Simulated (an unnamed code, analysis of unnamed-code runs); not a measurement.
**monolayer SiAs2 with Si_As (site 2)**

We look for the structure, spin, formation energy and gap states of neutral Si_As (site 2) in monolayer SiAs2. Model: a cell of 36 host atoms with 1 As taken out and 1 Si put in.

Method: plane-wave PAW DFT, LDA; supercells relaxed in a periodic cell with vacuum, the primitive cell and the final single points with the Coulomb interaction cut along the normal, in the unnamed code.

## 1. Starting point

The cell holds 36 atoms: 13 Si and 23 As. Its edges and angles: a = 10.840 Å, b = 9.996 Å, c = 39.000 Å, α = 90.0°, β = 90.0°, γ = 90.0°. It derives from SiAs2 (SiAs2 monolayer (from Pbam)), repeated 3×1×1. Vacuum lies along c. Nearest the centre at fractional (0.667, 0.417, 0.448): Si18 at 0.19 Å, As32 at 2.34 Å, As20 at 2.34 Å, Si14 at 2.51 Å, As35 at 3.46 Å, As23 at 3.46 Å, Si28 at 3.56 Å, Si16 at 3.56 Å.

Coordinates:

```xyz
36
Lattice="10.8404 0.0000 0.0000 0.0000 9.9964 0.0000 0.0000 0.0000 39.0000" Properties=species:S:1:pos:R:3
Si    0.0000    0.0410   19.1743
Si    3.6135    5.0392   19.8257
Si    1.8067    2.1930   20.9798
Si    1.8067    7.1912   18.0202
As    3.6135    9.0471   21.3849
As    3.6135    4.0489   17.6151
As    1.8067    0.3433   22.4441
As    1.8067    5.3415   16.5559
As    3.6135    8.5446   17.3426
As    3.6135    3.5464   21.6574
As    1.8067    1.5079   18.7311
As    1.8067    6.5061   20.2689
Si    3.6135    0.0410   19.1743
Si    7.2269    5.0392   19.8257
Si    5.4202    2.1930   20.9798
Si    5.4202    7.1912   18.0202
As    7.2269    9.0471   21.3849
Si    7.2269    4.0489   17.6151
As    5.4202    0.3433   22.4441
As    5.4202    5.3415   16.5559
As    7.2269    8.5446   17.3426
As    7.2269    3.5464   21.6574
As    5.4202    1.5079   18.7311
As    5.4202    6.5061   20.2689
Si    7.2269    0.0410   19.1743
Si   10.8404    5.0392   19.8257
Si    9.0337    2.1930   20.9798
Si    9.0337    7.1912   18.0202
As   10.8404    9.0471   21.3849
As   10.8404    4.0489   17.6151
As    9.0337    0.3433   22.4441
As    9.0337    5.3415   16.5559
As   10.8404    8.5446   17.3426
As   10.8404    3.5464   21.6574
As    9.0337    1.5079   18.7311
As    9.0337    6.5061   20.2689
```

The cell's shortest repeat is 10.0 Å.

## 2. The perfect sheet

One layer is cut from the bulk crystal and relaxed, atoms and in-plane cell, with the Coulomb interaction cut along the normal so that the layer doesn't feel its images.

File cell/input.yaml:

```yaml
crystal:
  lattice:
    - [3.654942, 0.0, 0.0]
    - [0.0, 10.479762, 0.0]
    - [0.0, 0.0, 30.050833]
  atoms:
    - { symbol: Si, position: [0.0, 0.0, 0.4916717] }
    - { symbol: Si, position: [1.0, 0.5, 0.5083283] }
    - { symbol: Si, position: [0.5, 0.2174998, 0.5485838] }
    - { symbol: Si, position: [0.5, 0.7174998, 0.4514162] }
    - { symbol: As, position: [1.0, 0.9172858, 0.5673956] }
    - { symbol: As, position: [1.0, 0.4172858, 0.4326044] }
    - { symbol: As, position: [0.5, 0.0454602, 0.6006766] }
    - { symbol: As, position: [0.5, 0.5454602, 0.3993234] }
    - { symbol: As, position: [1.0, 0.8505061, 0.4318544] }
    - { symbol: As, position: [1.0, 0.3505061, 0.5681456] }
    - { symbol: As, position: [0.5, 0.1377008, 0.4749471] }
    - { symbol: As, position: [0.5, 0.6377008, 0.5250529] }
  periodic: [true, true, false]
basis:
  ecutwfc: 420
  xc_grid: 2
hamiltonian:
  xc: lda
kpoints:
  mp_grid: { grid: [9, 3, 1] }
scf:
  occupations: { method: fermi_dirac, width: 0.02 }
  max_iter: 80
relax:
  f_tol: 0.005
  max_steps: 60
  cell: {}
output:
  forces: true
checkpoint:
  write: "../cell.run"
  compress: false
  write_wavefunctions: false
  write_every: 100000
```

Started as:

```sh
dft run input.yaml --threads 4 --pin off --max-ram 9420MiB --backend cpu --events-out ev --progress --plain --runs-dir out
```

Numbers of over 12 decimals in the logs are rounded to 6 here.

What it wrote:

```text
[... repeated set-up lines and file paths are left out, and long positions are rounded to six places ...]
Warning: crystal.periodic: the lattice vector that does not repeat stood 0.000° off the slab's normal, 30.051 Å along it as the deck builds it. [...]
crystal.periodic: the lattice vector that does not repeat stood 0.000° off the slab's normal, 30.051 Å along it as the deck builds it. [...]
Engine: dft, aarch64-unknown-linux-gnu
Pseudopotentials: kind: paw
Pseudopotential: Si, paw, valence charge 4, recommended cutoff 420 eV (normal), Si.paw
Pseudopotential: As, paw, valence charge 15, recommended cutoff 420 eV (normal), As.paw
Functional definition: SPW92
  exchange = slater_x
  correlation = pw_c
Crystal: 12 atoms, lattice volume = 1375.139 Å³
Basis set: ecut = 420 eV, 26889 PW (Γ), exchange–correlation on 50×144×480 points (8 copies of the dense FFT grid, shifted against one another)
Bands: 82, of which v1, the nominal top of the filled ones, is band 68 counted from 1 (67 counted from 0)
Symmetry: 4 space group operations
Space group: Pmc21 (ITA 26), of the structure as read, at distance tolerance 1.1e-4 Å
k-points: 10 of 27 (time reversal used)
Non-local potential: Si, projectors of the file, l = 0: 2, l = 1: 2, l = 2: 2
Non-local potential: As, projectors of the file, l = 0: 2, l = 1: 2, l = 2: 3, l = 3: 1
PAW form: soft (Blöchl's): semilocal exchange-correlation on the pseudo side does not see the compensation charge
PAW frozen core: Si, regenerated for the run's functional, and the local potential with it (the file was generated under x = pbe(κ = 0.804, μ = 0.219515), c = pbe(β = 0.066725))
PAW frozen core: As, regenerated for the run's functional, and the local potential with it (the file was generated under x = pbe(κ = 0.804, μ = 0.219515), c = pbe(β = 0.066725))
PAW one-centre angular grid: Si, 110 points (default); XC on 64 Gauss nodes
PAW one-centre angular grid: As, 590 points (default); XC on 64 Gauss nodes
Initial density: superposition of atomic densities (neutral atoms: chi_scale 0, normalization atom), corrected by the library's trained network
Initial wavefunctions: pseudopotential atomic-orbital guess
Functional: x = slater, c = lda
SCF iter   1: F=—  HF=-40623.904326 eV  |F-HF|=—  |Δ(HF+E_count)|=         —  Δρ=2.15e-3  dr2=5.08e-2  ethr=1.77e-3  ⟨swp⟩=9.7  Hψ=3835  notcnv=0  defer=16
preconditioner: auto → Resta (q_TF=auto, 1.855 Å⁻¹)  ε∞=1.8  [insulator: Δε(μ)=1.384 eV  Ē_g=8.587 eV  σ=0.020 eV  W_gap=1.00  n_scr=140 (ndim 8)  ℏωp=7.5 eV  f_vac=0.771  D(μ)=0.00/eV (n_scr^D=0)  ε∞_Penn≈1.8  vacuum switching on, ρ_ref=5.3e-3 e/Å³]
[...]
basis re-selected at this cell: Δ(F+E_penalty+E_count) = +2.467e-3 eV, ΔP = -0.008 N/m vs the last step (what re-selecting the basis moved, of the pressure what is left beyond the Pulay correction that the steps carried, after the strain that the cell walked [...]
SCF converged after 7 iterations
Free energy (F): -40624.020108 eV
Harris-Foulkes:  -40624.020108 eV  (|F-HF|=4.37e-10)
Internal energy: -40624.020108 eV  (E = F + TS)
E sigma→0 (E₀):  -40624.020108 eV
Fermi energy:    -4.674780 eV
--- Per-component energies (eV) ---
  E_band       = -3844.272487
  E_kinetic    = 993.152794
  E_local      = -324278.677960  (includes V_loc(G=0)·N_el)
  E_nonlocal   = -5216.038918
  E_hartree    = 161837.457992
  E_xc         = -852.409414
  E_vxc        = -826.776557  (∫ρ·V_xc dr)
  E_paw        = -15970.411898  (= ΣΔE_a)
  E_vpaw       = 1809.152170  (= ΣTr[D̂ρ^β])
  E_aug_tail   = 0.000096  (compensation charges beyond the density's cutoff)
  E_ewald      = 142845.968037
  E_core_change = 16.939163  (= ΣΔE_core)
  E_smearing   = -0.000000  (= −TS)
  E_closure    = -0.000000  (closes the sum)
  Σ components = -40624.020108   (vs F -40624.020108, Δ=0.00e0)
--- Forces (eV/Å), atoms counted from 1 ---
  atom   1  Si     0.00000000     0.00093649    -0.00055275
  atom   2  Si     0.00000000     0.00093649     0.00055275
  atom   3  Si     0.00000000     0.00120297    -0.00007205
  atom   4  Si     0.00000000     0.00120297     0.00007205
  atom   5  As     0.00000000    -0.00159985     0.00222875
  atom   6  As     0.00000000    -0.00159985    -0.00222875
  atom   7  As     0.00000000    -0.00102471    -0.00359478
  atom   8  As     0.00000000    -0.00102471     0.00359478
  atom   9  As     0.00000000     0.00062126     0.00103817
  atom  10  As     0.00000000     0.00062126    -0.00103817
  atom  11  As    -0.00000000    -0.00013590     0.00225059
  atom  12  As    -0.00000000    -0.00013590    -0.00225059
  max |Σ_I F_I| component: 5.09e-7 eV/Å
--- 2D stress c σ (N/m, compression-positive) ---
       -0.014876       0.000000       0.000000
        0.000000      -0.009580       0.000000
        0.000000       0.000000       0.000000
  P = ½ c Tr σ = -0.0122 N/m
--- Relaxed structure (7 steps of the walk, 7 accepted, 1 SCFs on fresh bases) ---
  F+E_penalty+E_count = -40624.02010836 eV   max|allowed force component| = 3.595e-3 eV/Å   (the final SCF, on the basis selected at the relaxed cell)
  cell:  # Å, volume = 1296.8297 Å³
    - [3.613461, 0.0, 0.0]
    - [0.0, 9.996433, 0.0]
    - [0.0, 0.0, 35.901663]
  atoms:
    - { symbol: Si, position: [0.0, 0.004103, 0.409444] }
    - { symbol: Si, position: [1.0, 0.504103, 0.427588] }
    - { symbol: Si, position: [0.5, 0.219375, 0.459735] }
    - { symbol: Si, position: [0.5, 0.719375, 0.377297] }
    - { symbol: As, position: [1.0, 0.905034, 0.471019] }
    - { symbol: As, position: [1.0, 0.405034, 0.366013] }
    - { symbol: As, position: [0.5, 0.034339, 0.500521] }
    - { symbol: As, position: [0.5, 0.534339, 0.336511] }
    - { symbol: As, position: [1.0, 0.854763, 0.358423] }
    - { symbol: As, position: [1.0, 0.354763, 0.478609] }
    - { symbol: As, position: [0.5, 0.150840, 0.397099] }
    - { symbol: As, position: [0.5, 0.650840, 0.439932] }
```

It took 2.9 min on 4 threads of Arm Neoverse V2, shared host; peak memory 2.6 GiB; 11 min of CPU time.

The in-plane vectors went from 3.655 and 10.480 Å, as in the bulk, to 3.613 and 9.996 Å; the layer is 5.89 Å thick between its outer atoms.

## 3. Does the sheet stay flat and symmetric?

The defect-free supercell is relaxed from atoms displaced by 0.08 Å at random. A buckling or a charge-density wave of the sheet itself would otherwise be counted to the defect.

File pristine.relax/input.yaml:

```yaml
crystal:
  lattice:
    - [10.8403815221, 0.0, 0.0]
    - [0.0, 9.9964332495, 0.0]
    - [0.0, 0.0, 18.0]
  atoms:
    - { symbol: Si, position: [0.0, 0.0041027135, 0.481906114] }
    - { symbol: Si, position: [0.3333333333, 0.5041027135, 0.518093886] }
    - { symbol: Si, position: [0.1666666667, 0.2193747854, 0.5822126085] }
    - { symbol: Si, position: [0.1666666667, 0.7193747854, 0.4177873915] }
[... 26 atom lines left out ...]
    - { symbol: As, position: [0.8333333333, 0.0343386944, 0.6635612194] }
    - { symbol: As, position: [0.8333333333, 0.5343386944, 0.3364387806] }
    - { symbol: As, position: [1.0, 0.8547629682, 0.3801428168] }
    - { symbol: As, position: [1.0, 0.3547629682, 0.6198571832] }
    - { symbol: As, position: [0.8333333333, 0.1508396618, 0.4572839568] }
    - { symbol: As, position: [0.8333333333, 0.6508396618, 0.5427160432] }
basis:
  ecutwfc: 420
  xc_grid: 2
hamiltonian:
  xc: lda
kpoints:
  mp_grid: { grid: [2, 2, 1] }
scf:
  occupations: { method: fermi_dirac, width: 0.01 }
  max_iter: 80
output:
  forces: true
relax:
  f_tol: 0.015
  max_steps: 100
  random_displacement: { amplitude: 0.08, seed: 9802 }
```

What it wrote:

```text
[...]
Crystal: 36 atoms, lattice volume = 1950.573 Å³
Basis set: ecut = 420 eV, 38117 PW (Γ), exchange–correlation on 150×144×250 points (8 copies of the dense FFT grid, shifted against one another)
Bands: 245, of which v1, the nominal top of the filled ones, is band 204 counted from 1 (203 counted from 0)
Symmetry: 1 space group operations
k-points: 4
[...]
SCF iter   1: F=—  HF=-121870.780906 eV  |F-HF|=—  |Δ(HF+E_count)|=         —  Δρ=3.26e-3  dr2=1.69e-1  ethr=1.77e-3  ⟨swp⟩=7.5  Hψ=3916  notcnv=0  defer=45
[...]
SCF iter   8: F=-121870.730085 eV  HF=-121870.730085 eV  |F-HF|=3.89e-9  |Δ(HF+E_count)|=   1.26e-6  Δρ=4.33e-6  dr2=7.83e-7  ethr=1.38e-9  ⟨swp⟩=4.0  Hψ=2917  notcnv=0
SCF 1 converged in 8 iterations: F = -121870.730085 eV  dr2 = 7.83e-7
[...]
- { symbol: As, position: [0.167546, 0.035247, 0.663253] }
    - { symbol: As, position: [0.167632, 0.535143, 0.336397] }
    - { symbol: As, position: [0.334335, 0.855655, 0.380095] }
    - { symbol: As, position: [0.334349, 0.355572, 0.619611] }
    - { symbol: As, position: [0.167725, 0.151827, 0.457081] }
    - { symbol: As, position: [0.167652, 0.651913, 0.542567] }
    - { symbol: Si, position: [0.334321, 0.005124, 0.481802] }
    - { symbol: Si, position: [0.667698, 0.505262, 0.517922] }
    - { symbol: Si, position: [0.501022, 0.220391, 0.581836] }
    - { symbol: Si, position: [0.500951, 0.720350, 0.417779] }
[...]
- { symbol: Si, position: [0.667672, 0.005048, 0.481681] }
    - { symbol: Si, position: [1.000925, 0.505346, 0.518027] }
    - { symbol: Si, position: [0.834389, 0.220308, 0.581904] }
    - { symbol: Si, position: [0.834359, 0.720306, 0.417523] }
[...]
- { symbol: As, position: [1.001021, 0.855575, 0.379819] }
    - { symbol: As, position: [1.000934, 0.355656, 0.619669] }
    - { symbol: As, position: [0.834314, 0.151726, 0.456993] }
    - { symbol: As, position: [0.834270, 0.652062, 0.542483] }
[key lines of the parts left out:]
SCF converged after 7 iterations
Free energy (F): -121871.964681 eV
Fermi energy:    0.662943 eV
```

Elapsed: 1.7 min, on 4 threads; peak memory 7.7 GiB.

A first try of the k-points missed the dense mesh's energy by 58 meV an atom, so the mesh was refined. At a 2×2×1 Γ-centred mesh the symmetric supercell lies within 3 meV an atom of the primitive cell's dense mesh.

It returns to the energy of the symmetric cell, so the symmetric sheet is kept as the host.

## 4. Band edges against the vacuum level

With the interaction cut along the normal, the potential far from the sheet is the zero of energy, so band edges and defect states of different cells share one scale, as long as a cell has no dipole along the normal.

File host/input.yaml:

```yaml
crystal:
  lattice:
    - [3.6134605074, 0.0, 0.0]
    - [0.0, 9.9964332495, 0.0]
    - [0.0, 0.0, 39.0]
  atoms:
    - { symbol: Si, position: [0.0, 0.0041027135, 0.4916489757] }
    - { symbol: Si, position: [1.0, 0.5041027135, 0.5083510243] }
    - { symbol: Si, position: [0.5, 0.2193747854, 0.5379442808] }
    - { symbol: Si, position: [0.5, 0.7193747854, 0.4620557192] }
    - { symbol: As, position: [1.0, 0.9050338768, 0.5483319141] }
    - { symbol: As, position: [1.0, 0.4050338768, 0.4516680859] }
    - { symbol: As, position: [0.5, 0.0343386944, 0.5754897936] }
    - { symbol: As, position: [0.5, 0.5343386944, 0.4245102064] }
    - { symbol: As, position: [1.0, 0.8547629682, 0.4446813] }
    - { symbol: As, position: [1.0, 0.3547629682, 0.5553187] }
    - { symbol: As, position: [0.5, 0.1508396618, 0.4802849031] }
    - { symbol: As, position: [0.5, 0.6508396618, 0.5197150969] }
  periodic: [true, true, false]
basis:
  ecutwfc: 420
  xc_grid: 2
hamiltonian:
  xc: lda
kpoints:
  mp_grid: { grid: [6, 2, 1] }
  band_path: { path: [VBM, CBM], npoints: 1 }
scf:
  occupations: { method: fixed }
  max_iter: 80
output:
  forces: true
  eigenvalues: true
  write_potential: true
  volumetric_format: npy
```

What it wrote:

```text
[...]
Crystal: 12 atoms, lattice volume = 1408.747 Å³
Basis set: ecut = 420 eV, 27431 PW (Γ), exchange–correlation on 50×144×540 points (8 copies of the dense FFT grid, shifted against one another)
Bands: 82, of which v1, the nominal top of the filled ones, is band 68 counted from 1 (67 counted from 0)
Symmetry: 4 space group operations
[...]
k-points: 8 of 12
[...]
SCF iter   1: F=—  HF=-40624.013269 eV  |F-HF|=—  |Δ(HF+E_count)|=         —  Δρ=2.19e-3  dr2=5.27e-2  ethr=1.77e-3  ⟨swp⟩=6.6  Hψ=2480  notcnv=0  defer=94
[...]
SCF iter   8: F=-40623.988186 eV  HF=-40623.988186 eV  |F-HF|=1.66e-8  |Δ(HF+E_count)|=   1.76e-7  Δρ=1.24e-6  dr2=2.91e-8  ethr=7.35e-11  ⟨swp⟩=31.2  Hψ=7463  notcnv=0
SCF 1 converged in 8 iterations: F = -40623.988186 eV  dr2 = 2.91e-8
[...]
NSCF: frozen V_eff on 16 k-points
[...]
SCF converged after 8 iterations
Free energy (F): -40623.988186 eV
[...]
Internal energy: -40623.988186 eV  (E = F + TS)
E sigma→0 (E₀):  -40623.988186 eV
Fermi energy:    -5.262358 eV
[...]
--- Forces (eV/Å), atoms counted from 1 ---
  atom   1  Si     0.00000000     0.01315217    -0.00028483
  atom   2  Si     0.00000000     0.01315217     0.00028483
  atom   3  Si     0.00000000     0.00045664    -0.00071234
  atom   4  Si     0.00000000     0.00045664     0.00071234
  atom   5  As    -0.00000000     0.00626135     0.00415878
  atom   6  As     0.00000000     0.00626135    -0.00415878
  atom   7  As     0.00000000    -0.00516011    -0.01210363
  atom   8  As    -0.00000000    -0.00516011     0.01210363
  atom   9  As     0.00000000    -0.00960516     0.00375445
  atom  10  As     0.00000000    -0.00960516    -0.00375445
  atom  11  As     0.00000000    -0.00509970     0.00959030
  atom  12  As    -0.00000000    -0.00509970    -0.00959030
  max |Σ_I F_I| component: 1.04e-5 eV/Å
--- Band table (eV; the first three rows and the last of 8) ---
[...]
[... further k-points left out ...]
  ° read free of the cell's end (the report's vacuum.weakly_bound_levels)
```

Elapsed: 3.4 min, on 4 threads; peak memory 3.1 GiB.

The band edges were searched for over the zone, on the density of this mesh. The valence top lies 5.23 eV and the conduction bottom 4.07 eV below the vacuum level: a gap of 1.16 eV.

[end of part 1 of 2]

[Logs are printed without paths, hosts, clocks, repeated set-up lines and the standing remarks that a program may print on its own settings, such as how far it seeks lower states.]

[Hosts, paths, dates, database ids (printed as entryN), source tags and the programs' standing remarks are cut or masked in the printed files.]

[Maps of the electrostatic potential energy from the unnamed code leave out the sawtooth potential of an applied field or a dipole correction, so their vacuum need not be flat.]
